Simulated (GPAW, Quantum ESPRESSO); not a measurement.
# Cl K ELNES/XANES of NaCl (Fm-3m) from DFT, part 2 of 2

Aim: the Cl K edge of NaCl (Fm-3m) by two routes, a Lanczos recursion (XSpectra) and a sum over empty bands (GPAW), to see which features are robust.

Quantum ESPRESSO 7.5 and GPAW 26.7.0; core-hole supercells, plane-wave PAW PBE.

So far. Step 12 (Ground state of the crystal (GPAW)): The mesh shows a gap of 5.16 eV, so the hole is first treated in a charged cell, without the excited electron. Step 13 (Spectrum without a core hole, Cl atom 1 (GPAW)): Main maxima below 24 eV (height): 4.9 eV (2.91), 9.1 eV (0.85) and 13.9 eV (1.57). 

The database entry behind the starting cell differs from later determinations by our own check (an axis about 0.4 % short against later determinations), so it need not match the best structure at ambient conditions.

**14. Supercell without a hole, the energy reference (GPAW)**

Total energies of two programs can't be mixed, so the cell and mesh of GPAW's hole run get a reference energy of their own.

File scf.py:

```python
import numpy as np
from ase import Atoms
from ase.parallel import parprint, paropen
from gpaw import GPAW, PW, FermiDirac, Mixer, MixerDif, setup_paths
from gpaw.test import gen
setup_paths.insert(0, '.')
gen('Cl', name='nch1s', xcname='PBE', corehole=(1, 0, 0), write_xml=True)
from gpaw.mpi import world
world.barrier()

atoms = Atoms('Cl4Na4',
    cell=[[0, -5.62, 0],
     [-5.62, 0, 0],
     [0, 0, -5.62]],
    scaled_positions=[[0.5, 0.5, 0.5],
     [0, 0.5, 0],
     [0.5, 0, 0],
     [0, 0, 0.5],
     [0, 0, 0],
     [0.5, 0, 0.5],
     [0, 0.5, 0.5],
     [0.5, 0.5, 0]],
    pbc=True)
atoms.calc = calc = GPAW(legacy_gpaw=True, mode=PW(500, force_complex_dtype=True), xc='PBE', setups={0: 'nch1s'},
    kpts={'size': (3, 3, 3), 'gamma': True}, occupations=FermiDirac(0.02),
    charge=0, mixer=Mixer(0.1, 5, 50), maxiter=150,
    convergence={'density': 0.0001, 'eigenstates': 1e-6}, txt='scf.txt')
energy = atoms.get_potential_energy() + calc.get_reference_energy()
ef = calc.get_fermi_level()
out = dict(energy=energy, fermi=ef, forces=atoms.get_forces().tolist())
parprint(f'all-electron energy {energy:.4f} eV, Fermi level {ef:.4f} eV')
ev = np.array([[calc.get_eigenvalues(k, s) for k in range(len(calc.get_ibz_k_points()))] for s in range(calc.get_number_of_spins())])
out['homo'], out['lumo'], out['counts'] = ev[ev < ef].max(), ev[ev > ef].min(), sorted(set((ev < ef).sum((0, 2)).tolist()))
out['filled'] = (ev[:, 0] < ef).sum(1).tolist()
import json
with paropen('out.json', 'w') as f:
    json.dump(out, f)
```

Command:

```bash
> OMP_NUM_THREADS=1 mpirun -n 4 gpaw python scf.py
```

Reference energy: -67921.265 eV with the cores included.

**15. Spectrum with FCH, Cl atom 1 (GPAW)**

The holes are 5.6 Å apart. The excited electron is left out and a uniform background balances the charge. After the field has converged, empty bands are computed with the density fixed and the dipole matrix elements are summed.

File xas.py:

```python
import numpy as np
from ase import Atoms
from ase.parallel import parprint, paropen
from gpaw import GPAW, PW, FermiDirac, Mixer, MixerDif, setup_paths
from gpaw.test import gen
setup_paths.insert(0, '.')
gen('Cl', name='fch1s', xcname='PBE', corehole=(1, 0, 1), write_xml=True)
from gpaw.mpi import world
world.barrier()

atoms = Atoms('Cl4Na4',
    cell=[[0, -5.62, 0],
     [-5.62, 0, 0],
     [0, 0, -5.62]],
    scaled_positions=[[0.5, 0.5, 0.5],
     [0, 0.5, 0],
     [0.5, 0, 0],
     [0, 0, 0.5],
     [0, 0, 0],
     [0.5, 0, 0.5],
     [0, 0.5, 0.5],
     [0.5, 0.5, 0]],
    pbc=True)
atoms.calc = calc = GPAW(legacy_gpaw=True, mode=PW(500, force_complex_dtype=True), xc='PBE', setups={0: 'fch1s'},
    kpts={'size': (3, 3, 3), 'gamma': True}, occupations=FermiDirac(0.02),
    charge=0, mixer=Mixer(0.1, 5, 50), maxiter=150,
    convergence={'density': 0.0001, 'eigenstates': 1e-6}, txt='scf.txt')
energy = atoms.get_potential_energy() + calc.get_reference_energy()
ef = calc.get_fermi_level()
out = dict(energy=energy, fermi=ef, forces=atoms.get_forces().tolist())
parprint(f'all-electron energy {energy:.4f} eV, Fermi level {ef:.4f} eV')
ev = np.array([[calc.get_eigenvalues(k, s) for k in range(len(calc.get_ibz_k_points()))] for s in range(calc.get_number_of_spins())])
out['homo'], out['lumo'], out['counts'] = ev[ev < ef].max(), ev[ev > ef].min(), sorted(set((ev < ef).sum((0, 2)).tolist()))
out['filled'] = (ev[:, 0] < ef).sum(1).tolist()

from ase.units import Ha
from gpaw.xas import dipole_matrix_elements
nb = int(calc.get_number_of_electrons() / 2) + 108
top, nb = nb, nb + 8 + nb // 12
nscf = calc.fixed_density(kpts={'size': (4, 4, 4), 'gamma': True}, nbands=nb,
    convergence={'bands': top, 'eigenstates': 5e-3}, maxiter=60, txt='nscf.txt')
cell = atoms.cell.array
ops = [cell.T @ U.T @ np.linalg.inv(cell.T) for U in nscf.wfs.kd.symmetry.op_scc]
filled = [28]  # bands filled in the ground state, by spin
E = np.arange(-6, 34, 0.1)
fwhm = np.interp(E, [4, 25], [0.9, 3.5])
Y, X, zero, highest = 0, 0, 1e9, 1e9
for spin in range(nscf.get_number_of_spins()):
    wfs = nscf.wfs
    mine = wfs.bd.get_slice()  # this rank's bands
    A = dipole_matrix_elements(wfs.setups[0])
    eps = np.zeros((wfs.kd.nibzkpts, nb))
    d = np.zeros((3, A.shape[1], wfs.kd.nibzkpts, nb), complex)
    for kpt in wfs.kpt_u:
        if kpt.s == spin and 0 in kpt.P_ani:
            eps[kpt.k, mine] = kpt.eps_n * Ha
            d[:, :, kpt.k, mine] = (kpt.weight * wfs.nspins / 2) ** 0.5 * np.inner(A, kpt.P_ani[0])
    world.sum(eps)
    world.sum(d)
    T = np.einsum('amkn,bmkn->abkn', d, d.conj()).real
    T = sum(np.einsum('ai,ijkn,bj->abkn', R, T, R) for R in ops) / len(ops)
    empty = np.ones_like(eps, bool) & (np.arange(nb) >= filled[spin])
    zero, highest = min(zero, eps[empty].min()), min(highest, eps[:, top - 1].min())
    lines = [(eps, T, empty)] if spin == 0 else lines + [(eps, T, empty)]
for eps, T, empty in lines:
    f = np.einsum('aakn->akn', T).reshape(3, -1)
    x = eps.ravel() - zero
    w = np.interp(x, E, fwhm) / 2.35482
    g = np.exp(-0.5 * ((E[:, None] - x) / w) ** 2) / (w * (2 * np.pi) ** 0.5)
    Y = Y + (f * empty.ravel()) @ g.T
    X = X + (f * ~empty.ravel()) @ g.T
out.update(E=E.round(2).tolist(), xas=Y.tolist(), xes=X.tolist(), zero=zero, valid=highest - zero, nk=len(eps), nb=nb)
for i in range(0, len(E), 10):
    parprint(f'{E[i]:7.2f}', *(f'{v:10.3e}' for v in Y[:, i]))
import json
with paropen('out.json', 'w') as f:
    json.dump(out, f)
```

Command:

```bash
> OMP_NUM_THREADS=1 mpirun -n 4 gpaw python xas.py
```

The Cl K spectrum, Cl atom 1, full core hole (charged cell) (energy from the lowest empty level; intensity scaled to a mean of 1 over the first 20 eV):

| E (eV) | intensity |
| --- | --- |
| -2.00 | 0.00 |
| -1.25 | 0.00 |
| -0.50 | 0.00 |
| 0.25 | 0.03 |
| 1.00 | 0.12 |
| 1.75 | 0.27 |
| 2.50 | 1.04 |
| 3.25 | 1.45 |
| 4.00 | 1.96 |
| 4.75 | 2.86 |
| 5.50 | 1.72 |
| 6.25 | 0.57 |
| 7.00 | 0.36 |
| 7.75 | 0.42 |
| 8.50 | 0.55 |
| 9.25 | 0.64 |
| 10.00 | 0.80 |
| 10.75 | 1.05 |
| 11.50 | 1.25 |
| 12.25 | 1.49 |
| 13.00 | 1.58 |
| 13.75 | 1.51 |
| 14.50 | 1.32 |
| 15.25 | 1.07 |
| 16.00 | 0.93 |
| 16.75 | 0.87 |
| 17.50 | 0.78 |
| 18.25 | 0.72 |
| 19.00 | 0.68 |
| 19.75 | 0.67 |
| 20.50 | 0.67 |
| 21.25 | 0.70 |
| 22.00 | 0.79 |
| 22.75 | 0.90 |
| 23.50 | 0.99 |
| 24.25 | 1.05 |
| 25.00 | 1.08 |
| 25.75 | 1.09 |
| 26.50 | 1.11 |
| 27.25 | 1.12 |
| 28.00 | 1.11 |
| 28.75 | 1.07 |
| 29.50 | 1.01 |
| 30.25 | 0.95 |
| 31.00 | 0.93 |

Main maxima below 24 eV (height): 4.8 eV (2.86) and 13.0 eV (1.58). 

The hole costs E(hole) − E(ground) = 2832.21 eV, and the lowest empty level of the hole cell on the spectrum's mesh lies at 4.50 eV, which puts the zero at 2836.71 eV. With the free-atom term of -17.92 eV for this edge, the photon energy is 2818.79 eV.

**16. Excitation energy, Cl atom 1 (GPAW)**

Changed against the first core-hole run: core hole to XCH, with the smearing that suits a partly filled band.

scf.py: that of step 14 with these lines changed.

```diff
@@ -6,3 +6,3 @@
 setup_paths.insert(0, '.')
-gen('Cl', name='nch1s', xcname='PBE', corehole=(1, 0, 0), write_xml=True)
+gen('Cl', name='fch1s', xcname='PBE', corehole=(1, 0, 1), write_xml=True)
 from gpaw.mpi import world
@@ -23,5 +23,5 @@
     pbc=True)
-atoms.calc = calc = GPAW(legacy_gpaw=True, mode=PW(500, force_complex_dtype=True), xc='PBE', setups={0: 'nch1s'},
-    kpts={'size': (3, 3, 3), 'gamma': True}, occupations=FermiDirac(0.02),
-    charge=0, mixer=Mixer(0.1, 5, 50), maxiter=150,
+atoms.calc = calc = GPAW(legacy_gpaw=True, mode=PW(500, force_complex_dtype=True), xc='PBE', setups={0: 'fch1s'},
+    kpts={'size': (3, 3, 3), 'gamma': True}, occupations=FermiDirac(0.04),
+    charge=-1, mixer=Mixer(0.1, 5, 50), maxiter=150,
     convergence={'density': 0.0001, 'eigenstates': 1e-6}, txt='scf.txt')
```

Command:

```bash
> OMP_NUM_THREADS=1 mpirun -n 4 gpaw python scf.py
```

The total-energy difference is 2837.82 eV. With the free-atom term of -17.92 eV for this edge, the photon energy is 2819.90 eV.

**17. The two programs side by side**

The line shapes differ (Lorentzian half width 0.4 eV up to 4 eV, rising linearly to 1.75 eV at 25 eV (not a setting of the program: the run's 0.4 eV curve was folded afterwards with a further Lorentzian above 4 eV), against Gaussian full width 0.9 eV up to 4 eV, rising linearly to 3.5 eV at 25 eV), so both get a further Gaussian of 1.5 eV full width before they are compared; the Lorentzian tails remain.

| E (eV) | XSpectra | GPAW |
| --- | --- | --- |
| -2.00 | 0.06 | 0.00 |
| -1.25 | 0.08 | 0.00 |
| -0.50 | 0.11 | 0.01 |
| 0.25 | 0.17 | 0.05 |
| 1.00 | 0.30 | 0.16 |
| 1.75 | 0.56 | 0.45 |
| 2.50 | 0.98 | 0.95 |
| 3.25 | 1.42 | 1.48 |
| 4.00 | 1.82 | 2.01 |
| 4.75 | 1.96 | 2.26 |
| 5.50 | 1.54 | 1.69 |
| 6.25 | 0.97 | 0.86 |
| 7.00 | 0.69 | 0.47 |
| 7.75 | 0.64 | 0.45 |
| 8.50 | 0.69 | 0.54 |
| 9.25 | 0.77 | 0.66 |
| 10.00 | 0.88 | 0.83 |
| 10.75 | 1.01 | 1.04 |
| 11.50 | 1.16 | 1.25 |
| 12.25 | 1.29 | 1.44 |
| 13.00 | 1.34 | 1.52 |
| 13.75 | 1.31 | 1.47 |
| 14.50 | 1.20 | 1.30 |
| 15.25 | 1.07 | 1.10 |
| 16.00 | 0.97 | 0.96 |
| 16.75 | 0.91 | 0.86 |
| 17.50 | 0.85 | 0.79 |
| 18.25 | 0.80 | 0.73 |
| 19.00 | 0.78 | 0.69 |
| 19.75 | 0.77 | 0.68 |
| 20.50 | 0.77 | 0.68 |
| 21.25 | 0.79 | 0.72 |
| 22.00 | 0.83 | 0.79 |
| 22.75 | 0.89 | 0.89 |
| 23.50 | 0.94 | 0.98 |
| 24.25 | 0.96 | 1.04 |
| 25.00 | 0.98 | 1.08 |
| 25.75 | 1.00 | 1.09 |
| 26.50 | 1.02 | 1.11 |
| 27.25 | 1.03 | 1.11 |
| 28.00 | 1.03 | 1.10 |
| 28.75 | 1.01 | 1.06 |
| 29.50 | 0.99 | 1.01 |
| 30.25 | 0.96 | 0.96 |
| 31.00 | 0.96 | 0.94 |

|  | XSpectra | GPAW |
| --- | --- | --- |
| k mesh of the spectrum | 4×4×4 | 4×4×4 |
| cutoff (eV) | 844 | 500 |
| highest intensity below 16 eV after the common broadening, eV (height) | 4.5 (1.98) | 4.6 (2.27) |
| zero, corrected photon energy (eV) | 2819.4 | 2818.8 |
| core time, hole field and spectrum | 13 min | – |

**18. What the core hole does**

XSpectra's curves. Both curves are counted from their own zero, so only the shift of weight within the empty states shows.

| E (eV) | no hole | FCH |
| --- | --- | --- |
| -2.0 | 0.04 | 0.04 |
| -1.0 | 0.05 | 0.06 |
| 0.0 | 0.09 | 0.10 |
| 1.0 | 0.21 | 0.24 |
| 2.0 | 0.51 | 0.57 |
| 3.0 | 0.90 | 1.30 |
| 4.0 | 1.39 | 1.74 |
| 5.0 | 2.40 | 2.30 |
| 6.0 | 1.08 | 0.90 |
| 7.0 | 0.76 | 0.51 |
| 8.0 | 0.61 | 0.54 |
| 9.0 | 0.94 | 0.78 |
| 10.0 | 0.79 | 0.75 |
| 11.0 | 0.58 | 0.97 |
| 12.0 | 1.15 | 1.48 |
| 13.0 | 1.54 | 1.49 |
| 14.0 | 1.50 | 1.53 |
| 15.0 | 1.68 | 0.99 |
| 16.0 | 1.25 | 1.01 |
| 17.0 | 0.72 | 0.92 |
| 18.0 | 0.96 | 0.79 |
| 19.0 | 0.76 | 0.76 |
| 20.0 | 0.65 | 0.72 |
| 21.0 | 0.66 | 0.62 |
| 22.0 | 0.82 | 0.79 |
| 23.0 | 0.78 | 1.00 |
| 24.0 | 0.91 | 1.04 |
| 25.0 | 0.90 | 1.11 |
| 26.0 | 0.82 | 1.12 |
| 27.0 | 0.88 | 1.04 |
| 28.0 | 1.18 | 1.26 |
| 29.0 | 1.09 | 1.03 |
| 30.0 | 1.03 | 0.90 |
| 31.0 | 0.93 | 0.98 |
| 32.0 | 0.94 | 0.89 |

With each curve scaled to its own mean, the area from −2 to 6 eV with the hole is 6.8 against 6.3, and the centre of weight from −1 to 20 eV moves by -0.3 eV (first and strongest maxima below 20 eV: 4.9 eV (2.44), 13.2 eV (1.58) and 14.9 eV (1.68) without the hole, 4.8 eV (2.42), 12.3 eV (1.67) and 14.3 eV (1.61) with it); the shape changes all the same, by 23 % r.m.s.

**19. Against the measurement**

Features are paired by their description (first, strongest, rising edge, steepest rise) or, failing that, by nearness after a common offset; their character isn't checked.

XSpectra PBE (Lorentzian half width 0.4 eV up to 4 eV, rising linearly to 1.75 eV at 25 eV (not a setting of the program: the run's 0.4 eV curve was folded afterwards with a further Lorentzian above 4 eV)):

| measured feature | measured (eV) | computed feature | computed (eV) | difference (eV) |
| --- | --- | --- | --- | --- |
| Cl K-edge E0 (maximum of first derivative) | 2826.8 | steepest rise | 2821.7 | -5.1 |

GPAW PBE (Gaussian full width 0.9 eV up to 4 eV, rising linearly to 3.5 eV at 25 eV):

| measured feature | measured (eV) | computed feature | computed (eV) | difference (eV) |
| --- | --- | --- | --- | --- |
| Cl K-edge E0 (maximum of first derivative) | 2826.8 | steepest rise | 2823.1 | -3.7 |

**20. Outcome**

| Quantity | Value |
| --- | --- |
| absorber and edge | Cl K, atom 1 of the ground-state input (counted from 1) |
| surroundings | 6 Na at 2.81 Å (octahedral, site symmetry m-3m) |
| highest intensity below 16 eV (XSpectra, narrow line) | 4.8 eV above the zero, height 2.42 |
| photon energy of the zero, with the added terms | 2819.4 eV (raw 2837.3 eV; uncertain by a few eV) |

**Reading.** XSpectra PBE lies 5.1 eV below the measured energy. GPAW PBE lies 3.7 eV below the measured energy. Energy scales of different experiments differ by up to about 1 eV. The two programs agree on the overall shape: 14 % r.m.s. remains over the first 14 eV after a relative shift of 0.0 eV, and their photon-energy zeros differ by 0.6 eV. What differs may come from the PAW partial waves, meshes, cutoffs and line shapes. In XSpectra the Cl K edge of atom 1, with 6 Na at 2.81 Å (octahedral, site symmetry m-3m), has its highest intensity of the first 16 eV at 4.8 eV above the zero, near 2824 eV in photon energy (uncertain by a few eV), 2.4 times the mean level of the first 20 eV (Lorentzian half width 0.4 eV). In XSpectra: With each curve scaled to its own mean, the area from −2 to 6 eV with the hole is 6.8 against 6.3, and the centre of weight from −1 to 20 eV moves by -0.3 eV (first and strongest maxima below 20 eV: 4.9 eV (2.44), 13.2 eV (1.58) and 14.9 eV (1.68) without the hole, 4.8 eV (2.42), 12.3 eV (1.67) and 14.3 eV (1.61) with it); the shape changes all the same, by 23 % r.m.s. In GPAW: With each curve scaled to its own mean, the area from −2 to 6 eV with the hole is 7.2 against 6.6, and the centre of weight from −1 to 20 eV moves by -0.3 eV (first and strongest maxima below 20 eV: 4.9 eV (2.91), 9.1 eV (0.85) and 13.9 eV (1.57) without the hole, 4.8 eV (2.86) and 13.0 eV (1.58) with it); the shape changes all the same, by 19 % r.m.s. In XSpectra the neutral-cell energy lies +1.1 eV from the charged-cell zero, a gap made of the charged-cell error and of where the added electron settles. In GPAW the neutral-cell energy lies +1.1 eV from the charged-cell zero, a gap made of the charged-cell error and of where the added electron settles. The holes are only 5.6 Å apart, so the shape is probably not converged with cell size; no larger cell was run here. Lifetime broadening is put in by hand, and intensities beyond about 20 eV depend on it and on the partial waves. The structure is a published determination, not relaxed.

[Logs are printed without paths, hosts, clocks, repeated set-up lines and the standing remarks that a program may print on its own settings, such as how far it seeks lower states.]

[Hosts, paths, dates, database ids (printed as entryN), source tags and the programs' standing remarks are cut or masked in the printed files.]

[Lists of maxima count a maximum above −3 eV only where it reaches 4 % of the highest in the window and stands out from its surroundings by 2 % of it (1.5 % where it reaches 55 %); shoulders and weaker maxima are passed over, and of the rest the first, up to two pre-edge ones and the few strongest are named.]
